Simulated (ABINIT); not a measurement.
# SrTiO3 (Tausonite): a self-consistent loop beyond G0W0, cycle by cycle, part 2 of 5

Aim: iterate the self-energy on SrTiO3 (Tausonite) and follow the gap from cycle to cycle.

ABINIT 10.8.3; PBE and many-body steps on it, plane waves. Known limits of the many-body steps: not at the basis limit; no spin-orbit coupling; coarse k mesh.

So far. Step 4 (G0W0): The gap on the mesh goes from 1.91 eV to 3.50 eV, a correction of +1.59 eV. Step 5 (QSGW, cycle 1): Against G0W0 in ABINIT (4×4×4 mesh, 116 bands, screening to 136.1 eV, Godby-Needs plasmon pole), the gap moves by +0.409 eV.

## 6. Screening, 4×4×4 mesh, 116 bands, screening to 136.1 eV

This step: RPA screening on PBE, plane waves, norm-conserving pseudopotentials.

run.abi

```
acell 3*1.0 Angstrom
rprim 
  3.905280000000 0.000000000000 0.000000000000
  0.000000000000 3.905280000000 0.000000000000
  0.000000000000 0.000000000000 3.905280000000
ntypat 3
znucl 38 22 8
natom 5
typat 1 2 3 3 3
xred 
  0.500000000000 0.500000000000 0.500000000000
  0.000000000000 0.000000000000 0.000000000000
  0.500000000000 0.000000000000 0.000000000000
  0.000000000000 0.500000000000 0.000000000000
  0.000000000000 0.000000000000 0.500000000000
pp_dirpath "pseudos"
pseudos "Sr.upf, Ti.upf, O.upf"
ecut 38
ngkpt 4 4 4
nshiftk 1
shiftk 0 0 0
kptopt 1
chksymbreak 0
istwfk *1
occopt 1
irdwfk 1
optdriver 3
nband 116
ecuteps 5
inclvkb 2
awtr 1
symchi 1
gwcalctyp 28
mbpt_sciss 2.368 eV
nqptdm 1
qptdm 
  0 0 0
indata_prefix "in"
outdata_prefix "out"
tmpdata_prefix "tmp"
```

Started as:

```
OMP_NUM_THREADS=1 mpirun -n 8 abinit run.abi > log
```

The log of the run:

```text
.Version 10.8.3 of ABINIT. v10.8.2 released Aug 2026.

 Symmetries : space group Pm -3 m (#221); Bravais cP (primitive cubic)
[... echo of the input left out ...]
== DATASET  1 ==================================================================
-   mpi_nproc: 8, omp_nthreads: 1 (-1 if OMP is not activated)

--- !DatasetInfo
iteration_state: {dtset: 1, }
dimensions: {natom: 5, nkpt: 10, mband: 116, nsppol: 1, nspinor: 1, nspden: 1, mpw: 4632, }
cutoff_energies: {ecut:  38.0, pawecutdg:  -1.0, }
electrons: {nelect:   4.00000000E+01, charge:   0.00000000E+00, occopt:   1.00000000E+00, tsmear:   1.00000000E-02, }

 SCREENING: Calculation of the susceptibility and dielectric matrices

 Based on a program developped by R.W. Godby, V. Olevano, G. Onida, and L. Reining.
 Incorporated in ABINIT by V. Olevano, G.-M. Rignanese, and M. Torrent.
.Using double precision arithmetic ; gwpc =  8

[... cell and pseudopotentials left out ...]
--------------------------------------------------------------------------------

 ==== K-mesh for the wavefunctions ====
 Number of points in the irreducible wedge :    10
[... list of points left out ...]
 Together with 48 symmetry operations and time-reversal symmetry
 yields    64 points in the full Brillouin Zone.

 ==== Q-mesh for the screening function ====
 Number of points in the irreducible wedge :    10
[... list of points left out ...]
 Together with 48 symmetry operations and time-reversal symmetry
 yields    64 points in the full Brillouin Zone.

 setmesh: FFT mesh size selected  =    27x   27x   27
          total number of points  =        19683

 vcoul_init : cutoff-mode = AUXILIARY_FUNCTION
 q-points for optical limit:   1
     1)      0.000010    0.000020    0.000030

 Dielectric matrix will be calculated only for some
 selected q points provided by the user through the input variables
 nqptdm and qptdm

- screening: taking advantage of time-reversal symmetry
- Maximum band index for partially occupied states nbvw = 20
- Remaining bands to be divided among processors   nbcw = 96
- Number of bands treated by each node ~12

 rdqps: reading QP wavefunctions of the previous step
        looking for file in_QPS
 file not found, 1st iteration initialized with KS eigenelements

 screening : performing a first self-consistency
 update of the energies in W by a scissor operator
 applying a scissor operator of [eV] :   2.368

 Number of electrons calculated from density =   40.0000; Expected =   40.0000
 average of density, n =  0.099519
 r_s =    1.3387
 omega_plasma =   30.4305 [eV]

 calculating chi0 at frequencies [eV] :
  1    0.000000E+00    0.000000E+00
  2    0.000000E+00    3.043050E+01

--------------------------------------------------------------------------------
  q-point number  1        q = ( 0.000000, 0.000000, 0.000000) [r.l.u.]
--------------------------------------------------------------------------------
[... chi0 elements left out ...]
 For q-point:  0.000010 0.000020 0.000030
  dielectric constant =   4.8168
  dielectric constant without local fields =   5.0651

  Average fulfillment of the sum rule on Im[epsilon] for q-point    1 :     67.09  [%]
[... wings left out ...]
== END DATASET(S) ==============================================================
================================================================================

 -outvars: echo values of variables after computation  --------
           etotal      0.0000000000E+00
            nband         116
             nkpt          10
          spgroup         221
 [... the other variables as echoed above ...]

 Calculation completed.
```

Elapsed: 9.5 s, on 8 MPI ranks of Arm Neoverse V2, shared host; peak memory 1.8 GiB.

This step gave:

```
ε∞ with local fields, on this mesh, along the program's q direction : 4.817
the same without local fields                                       : 5.065
plasma frequency                                                    : 30.43 eV
plane waves in the screening matrix                                 : 203
```

This screening uses the functional's bands under a rigid shift, the mean opening of the cycle before.

## 7. Screening, 4×4×4 mesh, 116 bands, screening to 136.1 eV

This step: RPA screening on PBE from quasiparticle energies and orbitals, plane waves, norm-conserving pseudopotentials.

run.abi: that of step 6 with these lines changed.

```diff
@@ -32,7 +32,15 @@
 symchi 1
+irdqps 1
 gwcalctyp 28
-mbpt_sciss 2.368 eV
-nqptdm 1
+nqptdm 9
 qptdm 
-  0 0 0
+  0.2500000000 0.0000000000 0.0000000000
+  0.5000000000 0.0000000000 0.0000000000
+  0.2500000000 0.2500000000 0.0000000000
+  0.5000000000 0.2500000000 0.0000000000
+  0.5000000000 0.5000000000 0.0000000000
+  0.2500000000 0.2500000000 0.2500000000
+  0.5000000000 0.2500000000 0.2500000000
+  0.5000000000 0.5000000000 0.2500000000
+  0.5000000000 0.5000000000 0.5000000000
 indata_prefix "in"
```

mrgscr.stdin

```
2
merged
q0_SCR
out_SCR
1
```

Started as:

```
OMP_NUM_THREADS=1 mpirun -n 8 abinit run.abi > log; mrgscr < mrgscr.stdin
```

The log of the run:

```text
.Version 10.8.3 of ABINIT. v10.8.2 released Aug 2026.

 Symmetries : space group Pm -3 m (#221); Bravais cP (primitive cubic)
[... echo of the input left out ...]
== DATASET  1 ==================================================================
-   mpi_nproc: 8, omp_nthreads: 1 (-1 if OMP is not activated)

--- !DatasetInfo
iteration_state: {dtset: 1, }
dimensions: {natom: 5, nkpt: 10, mband: 116, nsppol: 1, nspinor: 1, nspden: 1, mpw: 4632, }
cutoff_energies: {ecut:  38.0, pawecutdg:  -1.0, }
[...]
q-point number  1        q = ( 0.250000, 0.000000, 0.000000) [r.l.u.]
--------------------------------------------------------------------------------
[... chi0 elements left out ...]
  Average fulfillment of the sum rule on Im[epsilon] for q-point    2 :     79.40  [%]

--------------------------------------------------------------------------------
  q-point number  2        q = ( 0.500000, 0.000000, 0.000000) [r.l.u.]
--------------------------------------------------------------------------------
[... chi0 elements left out ...]
  Average fulfillment of the sum rule on Im[epsilon] for q-point    3 :     73.13  [%]

 [... 7 further q-points ...]
```

Elapsed: 22 s, on 8 MPI ranks; peak memory 1.6 GiB; 2.9 min of CPU time.

This step gave:

```yaml
plasma_frequency: 30.43 eV
plane_waves_in_the_screening_matrix: 203
```

This screening reads the quasiparticle levels of the cycle before.

## 8. QSGW, cycle 2

The corrected levels of the last cycle go back in.

This step: QSGW on PBE, plane waves, norm-conserving pseudopotentials.

run.abi: that of step 7 with these lines changed.

```diff
@@ -26,12 +26,10 @@
 irdwfk 1
-optdriver 3
+optdriver 4
 nband 116
-ecuteps 5
-inclvkb 2
-awtr 1
-symchi 1
-irdqps 1
 gwcalctyp 28
-nqptdm 9
-qptdm 
+ecutsigx 38
+symsigma 0
+nkptgw 10
+kptgw 
+  0.0000000000 0.0000000000 0.0000000000
   0.2500000000 0.0000000000 0.0000000000
@@ -45,2 +43,18 @@
   0.5000000000 0.5000000000 0.5000000000
+bdgw 
+  12 31
+  12 31
+  12 31
+  12 31
+  12 31
+  12 31
+  12 31
+  12 31
+  12 31
+  12 31
+ecuteps 5
+irdscr 1
+ppmodel 1
+irdqps 1
+rhoqpmix 0.3
 indata_prefix "in"
```

Started as:

```
OMP_NUM_THREADS=1 mpirun -n 8 abinit run.abi > log
```

The log of the run:

```text
.Version 10.8.3 of ABINIT. v10.8.2 released Aug 2026.

 Symmetries : space group Pm -3 m (#221); Bravais cP (primitive cubic)
[... echo of the input left out ...]
== DATASET  1 ==================================================================
-   mpi_nproc: 8, omp_nthreads: 1 (-1 if OMP is not activated)

--- !DatasetInfo
iteration_state: {dtset: 1, }
dimensions: {natom: 5, nkpt: 10, mband: 116, nsppol: 1, nspinor: 1, nspden: 1, mpw: 4632, }
cutoff_energies: {ecut:  38.0, pawecutdg:  -1.0, }
[...]
.  kptgw no:  3; Maximum DeltaE = (   0.046   0.000) for band index:  1
[...]
.  kptgw no:  9; Maximum DeltaE = (   0.029  -0.000) for band index:  3
.  kptgw no: 10; Maximum DeltaE = (   0.040   0.000) for band index:  3

== END DATASET(S) ==============================================================
================================================================================

 -outvars: echo values of variables after computation  --------
           etotal      0.0000000000E+00
            nband         116
             nkpt          10
          spgroup         221
 [... the other variables as echoed above ...]

 Calculation completed.
```

It took 2.8 min on 8 MPI ranks; peak memory 4 GiB; 22 min of CPU time.

Numbers from this step:

```yaml
quasiparticle_gap_on_the_mesh: 4.318 eV
gap_of_the_density_functional_on_the_mesh: 1.908 eV
k_of_the_valence_top: 0.5, 0.5, 0.5
k_of_the_conduction_bottom: 0, 0, 0
least_direct_quasiparticle_gap_on_the_computed_points: 4.737 eV
```

Against the cycle before, the gap moves by +0.414 eV.

## 9. Screening, 4×4×4 mesh, 116 bands, screening to 136.1 eV

This step: RPA screening on PBE, plane waves, norm-conserving pseudopotentials.

run.abi

```
acell 3*1.0 Angstrom
rprim 
  3.905280000000 0.000000000000 0.000000000000
  0.000000000000 3.905280000000 0.000000000000
  0.000000000000 0.000000000000 3.905280000000
ntypat 3
znucl 38 22 8
natom 5
typat 1 2 3 3 3
xred 
  0.500000000000 0.500000000000 0.500000000000
  0.000000000000 0.000000000000 0.000000000000
  0.500000000000 0.000000000000 0.000000000000
  0.000000000000 0.500000000000 0.000000000000
  0.000000000000 0.000000000000 0.500000000000
pp_dirpath "pseudos"
pseudos "Sr.upf, Ti.upf, O.upf"
ecut 38
ngkpt 4 4 4
nshiftk 1
shiftk 0 0 0
kptopt 1
chksymbreak 0
istwfk *1
occopt 1
irdwfk 1
optdriver 3
nband 116
ecuteps 5
inclvkb 2
awtr 1
symchi 1
gwcalctyp 28
mbpt_sciss 2.783 eV
nqptdm 1
qptdm 
  0 0 0
indata_prefix "in"
outdata_prefix "out"
tmpdata_prefix "tmp"
```

The log of the run:

```text
.Version 10.8.3 of ABINIT. v10.8.2 released Aug 2026.

 Symmetries : space group Pm -3 m (#221); Bravais cP (primitive cubic)
[... echo of the input left out ...]
== DATASET  1 ==================================================================
-   mpi_nproc: 8, omp_nthreads: 1 (-1 if OMP is not activated)

--- !DatasetInfo
iteration_state: {dtset: 1, }
dimensions: {natom: 5, nkpt: 10, mband: 116, nsppol: 1, nspinor: 1, nspden: 1, mpw: 4632, }
cutoff_energies: {ecut:  38.0, pawecutdg:  -1.0, }
[...]
[... chi0 elements left out ...]
 For q-point:  0.000010 0.000020 0.000030
  dielectric constant =   4.6440
  dielectric constant without local fields =   4.8804

  Average fulfillment of the sum rule on Im[epsilon] for q-point    1 :     67.86  [%]
[... wings left out ...]
== END DATASET(S) ==============================================================
================================================================================

 -outvars: echo values of variables after computation  --------
           etotal      0.0000000000E+00
            nband         116
             nkpt          10
          spgroup         221
 [... the other variables as echoed above ...]

 Calculation completed.
```

Run time: 9.7 s. Hardware: 8 MPI ranks; peak memory 1.8 GiB.

Numbers from this step:

| Item | Value |
| --- | --- |
| ε∞ with local fields, on this mesh, along the program's q direction | 4.644 |
| the same without local fields | 4.880 |
| plasma frequency | 30.43 eV |
| plane waves in the screening matrix | 203 |

This screening uses the functional's bands under a rigid shift, the mean opening of the cycle before.

## 10. Screening, 4×4×4 mesh, 116 bands, screening to 136.1 eV

This step: RPA screening on PBE from quasiparticle energies and orbitals, plane waves, norm-conserving pseudopotentials.

run.abi: that of step 9 with these lines changed.

```diff
@@ -32,7 +32,15 @@
 symchi 1
+irdqps 1
 gwcalctyp 28
-mbpt_sciss 2.783 eV
-nqptdm 1
+nqptdm 9
 qptdm 
-  0 0 0
+  0.2500000000 0.0000000000 0.0000000000
+  0.5000000000 0.0000000000 0.0000000000
+  0.2500000000 0.2500000000 0.0000000000
+  0.5000000000 0.2500000000 0.0000000000
+  0.5000000000 0.5000000000 0.0000000000
+  0.2500000000 0.2500000000 0.2500000000
+  0.5000000000 0.2500000000 0.2500000000
+  0.5000000000 0.5000000000 0.2500000000
+  0.5000000000 0.5000000000 0.5000000000
 indata_prefix "in"
```

mrgscr.stdin is that of step 7.

Started as:

```
OMP_NUM_THREADS=1 mpirun -n 8 abinit run.abi > log; mrgscr < mrgscr.stdin
```

The log of the run:

```text
.Version 10.8.3 of ABINIT. v10.8.2 released Aug 2026.

 Symmetries : space group Pm -3 m (#221); Bravais cP (primitive cubic)
[... echo of the input left out ...]
== DATASET  1 ==================================================================
-   mpi_nproc: 8, omp_nthreads: 1 (-1 if OMP is not activated)

--- !DatasetInfo
iteration_state: {dtset: 1, }
dimensions: {natom: 5, nkpt: 10, mband: 116, nsppol: 1, nspinor: 1, nspden: 1, mpw: 4632, }
cutoff_energies: {ecut:  38.0, pawecutdg:  -1.0, }
[...]
q-point number  1        q = ( 0.250000, 0.000000, 0.000000) [r.l.u.]
--------------------------------------------------------------------------------
[... chi0 elements left out ...]
  Average fulfillment of the sum rule on Im[epsilon] for q-point    2 :     80.13  [%]

--------------------------------------------------------------------------------
  q-point number  2        q = ( 0.500000, 0.000000, 0.000000) [r.l.u.]
--------------------------------------------------------------------------------
[... chi0 elements left out ...]
  Average fulfillment of the sum rule on Im[epsilon] for q-point    3 :     73.69  [%]

 [... 7 further q-points ...]
```

Run time: 21 s. Hardware: 8 MPI ranks; peak memory 1.6 GiB.

This step gave:

```yaml
plasma_frequency: 30.43 eV
plane_waves_in_the_screening_matrix: 203
```

This screening reads the quasiparticle levels of the cycle before.

## 11. QSGW, cycle 3

This step: QSGW on PBE, plane waves, norm-conserving pseudopotentials.

run.abi: that of step 10 with these lines changed.

```diff
@@ -26,12 +26,10 @@
 irdwfk 1
-optdriver 3
+optdriver 4
 nband 116
-ecuteps 5
-inclvkb 2
-awtr 1
-symchi 1
-irdqps 1
 gwcalctyp 28
-nqptdm 9
-qptdm 
+ecutsigx 38
+symsigma 0
+nkptgw 10
+kptgw 
+  0.0000000000 0.0000000000 0.0000000000
   0.2500000000 0.0000000000 0.0000000000
@@ -45,2 +43,18 @@
   0.5000000000 0.5000000000 0.5000000000
+bdgw 
+  12 31
+  12 31
+  12 31
+  12 31
+  12 31
+  12 31
+  12 31
+  12 31
+  12 31
+  12 31
+ecuteps 5
+irdscr 1
+ppmodel 1
+irdqps 1
+rhoqpmix 0.3
 indata_prefix "in"
```

Started as:

```
OMP_NUM_THREADS=1 mpirun -n 8 abinit run.abi > log
```

The log of the run:

```text
.Version 10.8.3 of ABINIT. v10.8.2 released Aug 2026.

 Symmetries : space group Pm -3 m (#221); Bravais cP (primitive cubic)
[... echo of the input left out ...]
== DATASET  1 ==================================================================
-   mpi_nproc: 8, omp_nthreads: 1 (-1 if OMP is not activated)

--- !DatasetInfo
iteration_state: {dtset: 1, }
dimensions: {natom: 5, nkpt: 10, mband: 116, nsppol: 1, nspinor: 1, nspden: 1, mpw: 4632, }
cutoff_energies: {ecut:  38.0, pawecutdg:  -1.0, }
[...]
.  kptgw no:  3; Maximum DeltaE = (  -0.062   0.000) for band index: 13
[...]
.  kptgw no:  9; Maximum DeltaE = (  -0.129  -0.000) for band index: 12
.  kptgw no: 10; Maximum DeltaE = (   0.122  -0.001) for band index: 11

== END DATASET(S) ==============================================================
================================================================================

 -outvars: echo values of variables after computation  --------
           etotal      0.0000000000E+00
            nband         116
             nkpt          10
          spgroup         221
 [... the other variables as echoed above ...]

 Calculation completed.
```

Elapsed: 2.8 min, on 8 MPI ranks; peak memory 4 GiB; 22 min of CPU time.

Numbers from this step:

| Quantity | Value |
| --- | --- |
| quasiparticle gap on the mesh | 4.052 eV |
| gap of the density functional on the mesh | 1.908 eV |
| k of the valence top | 0.5, 0.5, 0.5 |
| k of the conduction bottom | 0, 0, 0 |
| least direct quasiparticle gap on the computed points | 4.496 eV |

Against the cycle before, the gap moves by −0.266 eV.

## 12. Screening, 4×4×4 mesh, 116 bands, screening to 136.1 eV

This step: RPA screening on PBE, plane waves, norm-conserving pseudopotentials.

run.abi

```
acell 3*1.0 Angstrom
rprim 
  3.905280000000 0.000000000000 0.000000000000
  0.000000000000 3.905280000000 0.000000000000
  0.000000000000 0.000000000000 3.905280000000
ntypat 3
znucl 38 22 8
natom 5
typat 1 2 3 3 3
xred 
  0.500000000000 0.500000000000 0.500000000000
  0.000000000000 0.000000000000 0.000000000000
  0.500000000000 0.000000000000 0.000000000000
  0.000000000000 0.500000000000 0.000000000000
  0.000000000000 0.000000000000 0.500000000000
pp_dirpath "pseudos"
pseudos "Sr.upf, Ti.upf, O.upf"
ecut 38
ngkpt 4 4 4
nshiftk 1
shiftk 0 0 0
kptopt 1
chksymbreak 0
istwfk *1
occopt 1
irdwfk 1
optdriver 3
nband 116
ecuteps 5
inclvkb 2
awtr 1
symchi 1
gwcalctyp 28
mbpt_sciss 2.513 eV
nqptdm 1
qptdm 
  0 0 0
indata_prefix "in"
outdata_prefix "out"
tmpdata_prefix "tmp"
```

The log of the run:

```text
.Version 10.8.3 of ABINIT. v10.8.2 released Aug 2026.

 Symmetries : space group Pm -3 m (#221); Bravais cP (primitive cubic)
[... echo of the input left out ...]
== DATASET  1 ==================================================================
-   mpi_nproc: 8, omp_nthreads: 1 (-1 if OMP is not activated)

--- !DatasetInfo
iteration_state: {dtset: 1, }
dimensions: {natom: 5, nkpt: 10, mband: 116, nsppol: 1, nspinor: 1, nspden: 1, mpw: 4632, }
cutoff_energies: {ecut:  38.0, pawecutdg:  -1.0, }
[...]
[... chi0 elements left out ...]
 For q-point:  0.000010 0.000020 0.000030
  dielectric constant =   4.7543
  dielectric constant without local fields =   4.9982

  Average fulfillment of the sum rule on Im[epsilon] for q-point    1 :     67.35  [%]
[... wings left out ...]
== END DATASET(S) ==============================================================
================================================================================

 -outvars: echo values of variables after computation  --------
           etotal      0.0000000000E+00
            nband         116
             nkpt          10
          spgroup         221
 [... the other variables as echoed above ...]

 Calculation completed.
```

Wall time 9.6 s (8 MPI ranks); peak memory 1.8 GiB; 76 s of CPU time.

This step gave:

* ε∞ with local fields, on this mesh, along the program's q direction: 4.754
* the same without local fields: 4.998
* plasma frequency: 30.43 eV
* plane waves in the screening matrix: 203

This screening uses the functional's bands under a rigid shift, the mean opening of the cycle before.

(Part 2 of 5 ends here.)

[Paths, hosts, dates, memory and timing lines, banners, echoed tables and standing remarks are left out of the program output.]

[Logs are printed without paths, hosts, clocks, repeated set-up lines and the standing remarks that a program may print on its own settings, such as how far it seeks lower states.]

[Runs of the session that timed out or met a known fault of the program may be left out.]

[Hosts, paths, dates, database ids (printed as entryN), source tags and the programs' standing remarks are cut or masked in the printed files.]

[G0W0 gaps are taken among the corrected bands and points alone; a level outside them can change the order at an edge.]

[Where the unnamed code stands beside ABINIT at settings called matched, ABINIT's density can come from a denser mesh and the files from another edition; pairs whose starting gaps differed by over 0.03 eV were left out, so agreement reads better than it is.]
